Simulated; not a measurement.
# The hydrogen on a lattice site H_S in MgS (Fm-3m) at charge +1

Aim: the structure, spin and electronic states of H_S in MgS (Fm-3m) with charge +1. The model is a cell of 54 host atoms with 1 S taken out and 1 H put in.

Calculated with an electronic-structure code; plane-wave PAW DFT, PBEsol; relaxation and single points of a defect supercell at fixed charge in a uniform background.

Most raw output is cut from this account.

## (1) Starting point

The cell holds 54 atoms: 27 Mg, 26 S and 1 H. Cell: a = 10.992 Å, b = 10.992 Å, c = 10.992 Å, α = 60.0°, β = 60.0°, γ = 60.0°. It derives from MgS (space group Fm-3m). Nearest the centre at fractional (0.500, 0.500, 0.500): H28 at 0.00 Å, Mg51 at 2.59 Å, Mg47 at 2.59 Å, Mg35 at 2.59 Å, Mg45 at 2.59 Å, Mg29 at 2.59 Å, Mg33 at 2.59 Å, S26 at 3.66 Å. The cell carries charge +1.

Coordinates:

```xyz
54
Lattice="0.0000 7.7729 7.7729 7.7729 0.0000 7.7729 7.7729 7.7729 0.0000" Properties=species:S:1:pos:R:3 pbc="T T T"
Mg    0.0000    0.0000    0.0000
S     2.5910    2.5910    2.5910
Mg    2.5910    2.5910    0.0000
S     5.1819    5.1819    2.5910
Mg    5.1819    5.1819    0.0000
S     7.7729    7.7729    2.5910
Mg    2.5910    0.0000    2.5910
S     5.1819    2.5910    5.1819
Mg    5.1819    2.5910    2.5910
S     7.7729    5.1819    5.1819
Mg    7.7729    5.1819    2.5910
S    10.3638    7.7729    5.1819
Mg    5.1819    0.0000    5.1819
S     7.7729    2.5910    7.7729
Mg    7.7729    2.5910    5.1819
S    10.3638    5.1819    7.7729
Mg   10.3638    5.1819    5.1819
S    12.9548    7.7729    7.7729
Mg    0.0000    2.5910    2.5910
S     2.5910    5.1819    5.1819
Mg    2.5910    5.1819    2.5910
S     5.1819    7.7729    5.1819
Mg    5.1819    7.7729    2.5910
S     7.7729   10.3638    5.1819
Mg    2.5910    2.5910    5.1819
S     5.1819    5.1819    7.7729
Mg    5.1819    5.1819    5.1819
H     7.7729    7.7729    7.7729
Mg    7.7729    7.7729    5.1819
S    10.3638   10.3638    7.7729
Mg    5.1819    2.5910    7.7729
S     7.7729    5.1819   10.3638
Mg    7.7729    5.1819    7.7729
S    10.3638    7.7729   10.3638
Mg   10.3638    7.7729    7.7729
S    12.9548   10.3638   10.3638
Mg    0.0000    5.1819    5.1819
S     2.5910    7.7729    7.7729
Mg    2.5910    7.7729    5.1819
S     5.1819   10.3638    7.7729
Mg    5.1819   10.3638    5.1819
S     7.7729   12.9548    7.7729
Mg    2.5910    5.1819    7.7729
S     5.1819    7.7729   10.3638
Mg    5.1819    7.7729    7.7729
S     7.7729   10.3638   10.3638
Mg    7.7729   10.3638    7.7729
S    10.3638   12.9548   10.3638
Mg    5.1819    5.1819   10.3638
S     7.7729    7.7729   12.9548
Mg    7.7729    7.7729   10.3638
S    10.3638   10.3638   12.9548
Mg   10.3638   10.3638   10.3638
S    12.9548   12.9548   12.9548
```

The host's dielectric constants go in as inputs: 5.53 for the electrons alone, 14.81 with the ions, from a response run on this crystal (DFPT, PBEsol) at that run's own cell.

The cell's shortest repeat is 11.0 Å.

## (2) Relaxing the atoms, PBEsol

Each atom starts 0.05 Å or so off its site in a random direction: a symmetric start keeps its symmetry, and would miss off-centre moves and Jahn–Teller distortions. Forces are taken at one point at (¼, ¼, ¼). The cell holds 1 electron fewer than the neutral one, with a uniform background that keeps it neutral on the whole.

Contents of qp1.relax/input.yaml:

```yaml
crystal:
  lattice:
    - [0.0, 2.59095128, 2.59095128]
    - [2.59095128, 0.0, 2.59095128]
    - [2.59095128, 2.59095128, 0.0]
  atoms:
    - { symbol: Mg, position: [0.0, 0.0, 0.0] }
    - { symbol: S, position: [0.5, 0.5, 0.5] }
  supercell: [3, 3, 3]
  defects: [{ substitution: { at: 27, symbol: H } }]
total_charge: 1
basis:
  ecutwfc: 420
  xc_grid: 2
hamiltonian:
  xc: pbesol
kpoints:
  mp_grid: { grid: [1, 1, 1], shift: [0.25, 0.25, 0.25] }
scf:
  occupations: { method: fixed }
  max_iter: 100
output:
  forces: true
  charged_corrections: { epsilon: 5.53, static_epsilon: 14.81 }
relax:
  f_tol: 0.02
  max_steps: 80
  random_displacement: { amplitude: 0.05, seed: 3835 }
checkpoint:
  write: "../qp1.relax.run"
  compress: false
  write_wavefunctions: true
  write_every: 100000
```

Command:

```sh
dft run input.yaml --threads 4 --pin off --max-ram 7536MiB --backend cpu --events-out ev --progress --plain --runs-dir out
```

Wall time 39 s (4 threads of Arm Neoverse V2, shared host); peak memory 1.6 GiB; 2.5 min of CPU time.

The steps of the relaxation:

| step | energy less that of the first step (eV) | largest force component (eV/Å) |
| --- | --- | --- |
| 1 | 0.0000 | 0.7621 |
| 2 | -0.4894 | 0.2744 |
| 3 | -0.5703 | 0.1183 |
| 4 | -0.5956 | 0.0113 |
| 5 | -0.5956 | 0.0114 |

The atoms that moved most (Å, from the sites as typed, ahead of the random displacement, the mean shift of all atoms taken out):

| atom | dx | dy | dz | length |
| --- | --- | --- | --- | --- |
| Mg29 | -0.003 | 0.000 | -0.075 | 0.075 |
| Mg33 | -0.001 | -0.073 | 0.000 | 0.073 |
| Mg35 | 0.072 | 0.000 | 0.001 | 0.072 |
| Mg51 | -0.001 | 0.004 | 0.054 | 0.055 |
| Mg45 | -0.053 | 0.000 | 0.001 | 0.053 |
| H28 | -0.031 | 0.030 | 0.029 | 0.052 |
| Mg47 | -0.001 | 0.050 | 0.002 | 0.050 |
| S10 | 0.001 | 0.032 | 0.031 | 0.045 |

The largest force component ends at 0.0114 eV/Å, within the tolerance of 0.02 eV/Å. The energy fell by 0.60 eV, counted from the randomly displaced start.

Neighbours of H28 at the end:

| atom | distance (Å) |
| --- | --- |
| Mg47 | 2.611 |
| Mg45 | 2.613 |
| Mg51 | 2.617 |
| Mg35 | 2.694 |
| Mg33 | 2.695 |
| Mg29 | 2.695 |
| S40 | 3.584 |
| S44 | 3.586 |
| S46 | 3.586 |
| S22 | 3.622 |
| S26 | 3.623 |
| S30 | 3.623 |
| S24 | 3.624 |
| S34 | 3.625 |
| S32 | 3.625 |

## (3) Single point

The relaxed structure is kept and the sampling changed to a 2×2×2 shifted mesh. This run also reports how far each state near the gap is spread.

The sampling is now a 2×2×2 shifted mesh.

Contents of qp1.point/input.yaml:

```yaml
crystal:
  checkpoint: "../qp1.relax.run"
  host: checkpoint
total_charge: 1
basis:
  ecutwfc: 420
  xc_grid: 2
hamiltonian:
  xc: pbesol
kpoints:
  mp_grid: { grid: [2, 2, 2], shift: [0.5, 0.5, 0.5] }
scf:
  occupations: { method: fermi_dirac, width: 0.01 }
  max_iter: 100
output:
  forces: true
  eigenvalues: true
  charged_corrections:
    epsilon: 5.53
    static_epsilon: 14.81
    defect_position: [0.5, 0.5, 0.5]
  eigenstates: { localisation: true }
  populations: true
  band_densities: [{ bands: [v1, v1] }, { bands: [c1, c1] }]
  write_density: true
  write_potential: true
  volumetric_format: npy
checkpoint:
  read: "../qp1.relax.run"
  write: "../qp1.point.run"
  compress: false
  write_wavefunctions: false
  write_every: 100000
```

Elapsed: 69 s, on 4 threads; peak memory 4.3 GiB.

Under PBEsol at a 2×2×2 shifted mesh the largest force component on this structure is 0.03 eV/Å.

From eigenstates.tsv, first k-point; energies on the run's zero. The participation number counts the atoms that a state is spread over, of 54; bands count from 0.

| spin | band | energy (eV) | occupation | participation | largest share on | share |
| --- | --- | --- | --- | --- | --- | --- |
| both | 207 | 5.792 | 2.00 | 22.6 | S20 | 0.09 |
| both | 208 | 5.827 | 2.00 | 28.8 | S24 | 0.05 |
| both | 209 | 5.928 | 2.00 | 30.4 | S54 | 0.05 |
| both | 210 | 5.928 | 2.00 | 30.4 | S2 | 0.05 |
| both | 211 | 6.194 | 2.00 | 29.1 | S38 | 0.05 |
| both | 212 | 6.194 | 2.00 | 29.1 | S38 | 0.05 |
| both | 213 | 9.743 | 0.00 | 33.2 | H28 | 0.08 |
| both | 214 | 9.939 | 0.00 | 37.9 | Mg11 | 0.05 |
| both | 215 | 9.939 | 0.00 | 37.9 | Mg43 | 0.05 |
| both | 216 | 10.077 | 0.00 | 34.6 | Mg53 | 0.07 |
| both | 217 | 10.228 | 0.00 | 41.2 | Mg35 | 0.04 |

Under PBEsol at the first k-point of a 2×2×2 shifted mesh, the highest filled state is spread over 29 of 54 atoms, and the lowest empty one, 3.55 eV above it, is spread over 33 of 54 atoms.

Löwdin populations of the atoms near the centre, and their excess over far atoms of the same element, which can also hold differences between inequivalent host sites (the log counts sites from 0):

| atom | distance from the centre (Å) | electrons | excess |
| --- | --- | --- | --- |
| H28 | 0.05 | 1.622 | - |
| Mg45 | 2.64 | 8.571 | 0.013 |
| Mg51 | 2.64 | 8.571 | 0.013 |
| Mg47 | 2.65 | 8.571 | 0.013 |
| Mg33 | 2.66 | 8.571 | 0.013 |
| Mg35 | 2.67 | 8.571 | 0.013 |
| Mg29 | 2.67 | 8.570 | 0.012 |
| S26 | 3.61 | 7.271 | -0.008 |

Smooth density of the highest filled band in the ac plane at fractional y = 0.500, through the centre, with atoms of S and H within 0.45 Å of it.

Ten even steps from '_' (-0.01 × 1e-2 Å⁻³) to '@' (1.41 × 1e-2 Å⁻³), each cell a mean:
```
________________________....________________......____________
____..::::..__________..--==::______________::====::..________
____::==--::::..______..==%%**::____________::**%%++::..______
____..--::__::::..______--##**__..==::______..==**::__--::..__
______::--..::==::________::::__--@@**::______..::..::%%##--__
________..::--==::..____________--##**--..________..--##**--..
____________........______________::::..____________..::::::..
______________________________________________________________
____......__________________________________......____________
__..--====::________________________________::====--..________
__..--**##==..______________________________::++##++::________
____..::::__....______________________________::--..__..______
________..::++++::______________________________....--++--..__
________..--****==..______________________________::++##++::__
____________::::::..________________________________..::::..__
______________________________________________________________
__......________________....________________....______________
__::==++--..__________..--++--..____________..::::::..________
__::++@@**::..________..==@@##::....________..====--::..______
__..--**==__::--..______::****__::++--..____..::--____--::____
____..::::::**%%==..______..::__==@@**::______..::::::==--..__
________..::**##==..____________::****--..________..::--::..__
____________::--::..______________..::..______________....____
______________________________________________________________
```
Columns run along a (11.0 Å), rows up along c (11.0 Å). Atoms in or near the plane, at fractional coordinates: S at (0.17, 0.17), S at (0.17, 0.50), S at (0.17, 0.83), S at (0.50, 0.17), H at (0.51, 0.50), S at (0.50, 0.83), S at (0.83, 0.17), S at (0.83, 0.50), S at (0.83, 0.83).

Smooth density of the lowest empty band in the ac plane at fractional y = 0.500, through the centre, with atoms of S and H within 0.45 Å of it.

Ten steps, logarithmic in the rise over the least value, from '_' (0.04 × 1e-2 Å⁻³) to '@' (1.23 × 1e-2 Å⁻³), each cell a mean:
```
++++++==--::::--==========++****##******++======--....--====++
==++++++==--::----==========++********++++==========::::--====
--==++****++==--::::--==++##******++++====----==++++++==::----
::::--++++==++++::____::++##%%**++++--::::....--++==++++==....
::::::==++++++++==::::::::**%%######++--::::::--++++++++++--::
--------==++++++----========++**####**================++++==--
======--....----::--==++****++==================--::..--======
======--..__::--======++****####****++++========--::..--==++++
++======--..::==++++++++++**##########**++======--::::==++++++
++====**##**----++****++++++**##%%%%%%##**++==++++==--==++****
****++**##%%##====**####****##%%%%%%%%%%##++==**##**++++******
##**********##**==**########%%@@@@%%%%%%##**==**####++******##
##********++####++++##%%%%%%%%@@@@%%########++==##%%##**++****
******++==++**##++==**##%%%%%%%%####**********====**%%##++==++
++****++--::--======++**##%%%%%%##**++++++****++--::==++====++
++++++==--..::--======++**##########**++====++==--..__----====
======--::..::==============++++********++--------..__::--====
========--::----==========++++++====++++++==::--====::::----==
::--==++++++++==--------==########++----------++****++==::::--
::..--++++==++==::..::::--++****##%%**::____..==**++++++==::::
--::::==++++++++--::::----==******####==::....::++++++++++==--
====------==++++======++++++******++++====----::--==++++++====
++++==--::..--======++++**********++==========--::::--========
++++++==--..::--====++++****####****++++======----::::--====++
```
Columns run along a (11.0 Å), rows up along c (11.0 Å). Atoms in or near the plane, at fractional coordinates: S at (0.17, 0.17), S at (0.17, 0.50), S at (0.17, 0.83), S at (0.50, 0.17), H at (0.51, 0.50), S at (0.50, 0.83), S at (0.83, 0.17), S at (0.83, 0.50), S at (0.83, 0.83).

(Continued in part 2 of 2.)

[Logs are printed without paths, hosts, clocks, repeated set-up lines and the standing remarks that a program may print on its own settings, such as how far it seeks lower states.]

[Hosts, paths, dates, database ids (printed as entryN), source tags and the programs' standing remarks are cut or masked in the printed files.]

[A defect's name tells the site on which it was built; relaxed atoms can leave that site.]

[For some hosts the program warned that the k-mesh of the response run may be too coarse for force constants and the static dielectric constant; such warnings are not shown here.]
